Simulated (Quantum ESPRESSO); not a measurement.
## Aluminum: heat capacity C_V against temperature, fitted and tested on a withheld row

System: Aluminum, 1 Al in the cell, space group Fm-3m. Cell as run: a = 2.854, b = 2.854, c = 2.854 Å, angles 60.0, 60.0, 60.0°, 1 atoms. From the study “Aluminum (Fm-3m): from the cell to the phonon bands”.

Method: DFT PBE, scalar-relativistic, plane waves, PseudoDojo norm-conserving pseudopotentials (Quantum ESPRESSO 7.5). Settings shared by all rows: cutoff 44 Ry, 16×16×16 k-mesh, Marzari-Vanderbilt occupations, smearing width 0.02 Ry, 4×4×4 q-mesh, acoustic sum rule “simple”, DOS mesh 19×19×19. These are harmonic frequencies at zero temperature: anharmonic shifts and linewidths and thermal expansion are left out.

Harmonic thermodynamic functions per atom, summed over the density of states scaled to three modes an atom; melting is ignored.

The table, with one value held back:

```tsv
temperature (K)	heat capacity C_V (J/mol-atom/K)
0	0.00
50	3.55
100	12.58
200	20.50
300	22.80
400	23.70
500	?
600	24.38
700	24.53
800	24.62
900	24.69
1000	24.74
```

**Question.** What heat capacity C_V should the row at temperature = 500 K hold? Fit a suitable law to the other rows.

**Law.** At high temperature the harmonic heat capacity approaches 3R as C_V = 3R (1 − Θ²/20T² + b/T⁴), a parabola in 1/T², with Θ the second-moment Debye temperature. Only rows above 0.85 × 3R are used. In symbols, C_V = c0 + c1 w + c2 w², w = 10⁴/T², with heat capacity C_V in J/mol-atom/K.

**Fit.** Least squares on 7 rows gives c0 = 24.9438, c1 = -20.6615 and c2 = 12.2978.

```tsv
temperature (K)	w	computed	fit	computed − fit
300	0.11111	22.80	22.800	0.000
400	0.0625	23.70	23.700	0.000
600	0.027778	24.38	24.379	0.001
700	0.020408	24.53	24.527	0.003
800	0.015625	24.62	24.624	-0.004
900	0.012346	24.69	24.691	-0.001
1000	0.01	24.74	24.738	0.002
```

The intercept, 24.94, stands against 3R = 24.94 J/(mol K). From the linear term, Θ = √(−20 × 10⁴ c1 / c0) = 407 K.

**Prediction.** At temperature = 500 K, w = 0.04, so the law predicts 24.137 J/mol-atom/K. The computed value is 24.14 J/mol-atom/K, within one unit of its last digit of the prediction. The row lies between fitted rows, so this is an interpolation. The miss is of the size of the rounding of the printed values.

Measured cost of this study's runs, whether or not they are used above (PBE, Al, 1 atom, k-mesh 16×16×16, cutoff 44 Ry), on shared hosts:

| program | run | q-mesh | hardware | wall time |
| --- | --- | --- | --- | --- |
| Quantum ESPRESSO's pw.x | SCF | – | 4 MPI ranks of Intel Xeon Platinum 8375C at 2.90GHz (Ice Lake) | 2.5 s |
| Quantum ESPRESSO's ph.x | phonons by linear response | 4×4×4 | 4 MPI ranks of Intel Xeon Platinum 8375C at 2.90GHz (Ice Lake) | 3.9 min |
| Quantum ESPRESSO's matdyn.x | phonon density of states | 4×4×4 | 1 thread of Intel Xeon Platinum 8375C at 2.90GHz (Ice Lake) | 3.3 s |

Each time is that of one step. Some steps read the files of earlier runs, which need not all be listed here.

[Host names and launcher messages were left out of these logs when they were recorded.]

[Logs are printed without paths, hosts, clocks, repeated set-up lines and the standing remarks that a program may print on its own settings, such as how far it seeks lower states.]

[Hosts, paths, dates, database ids (printed as entryN), source tags and the programs' standing remarks are cut or masked in the printed files.]
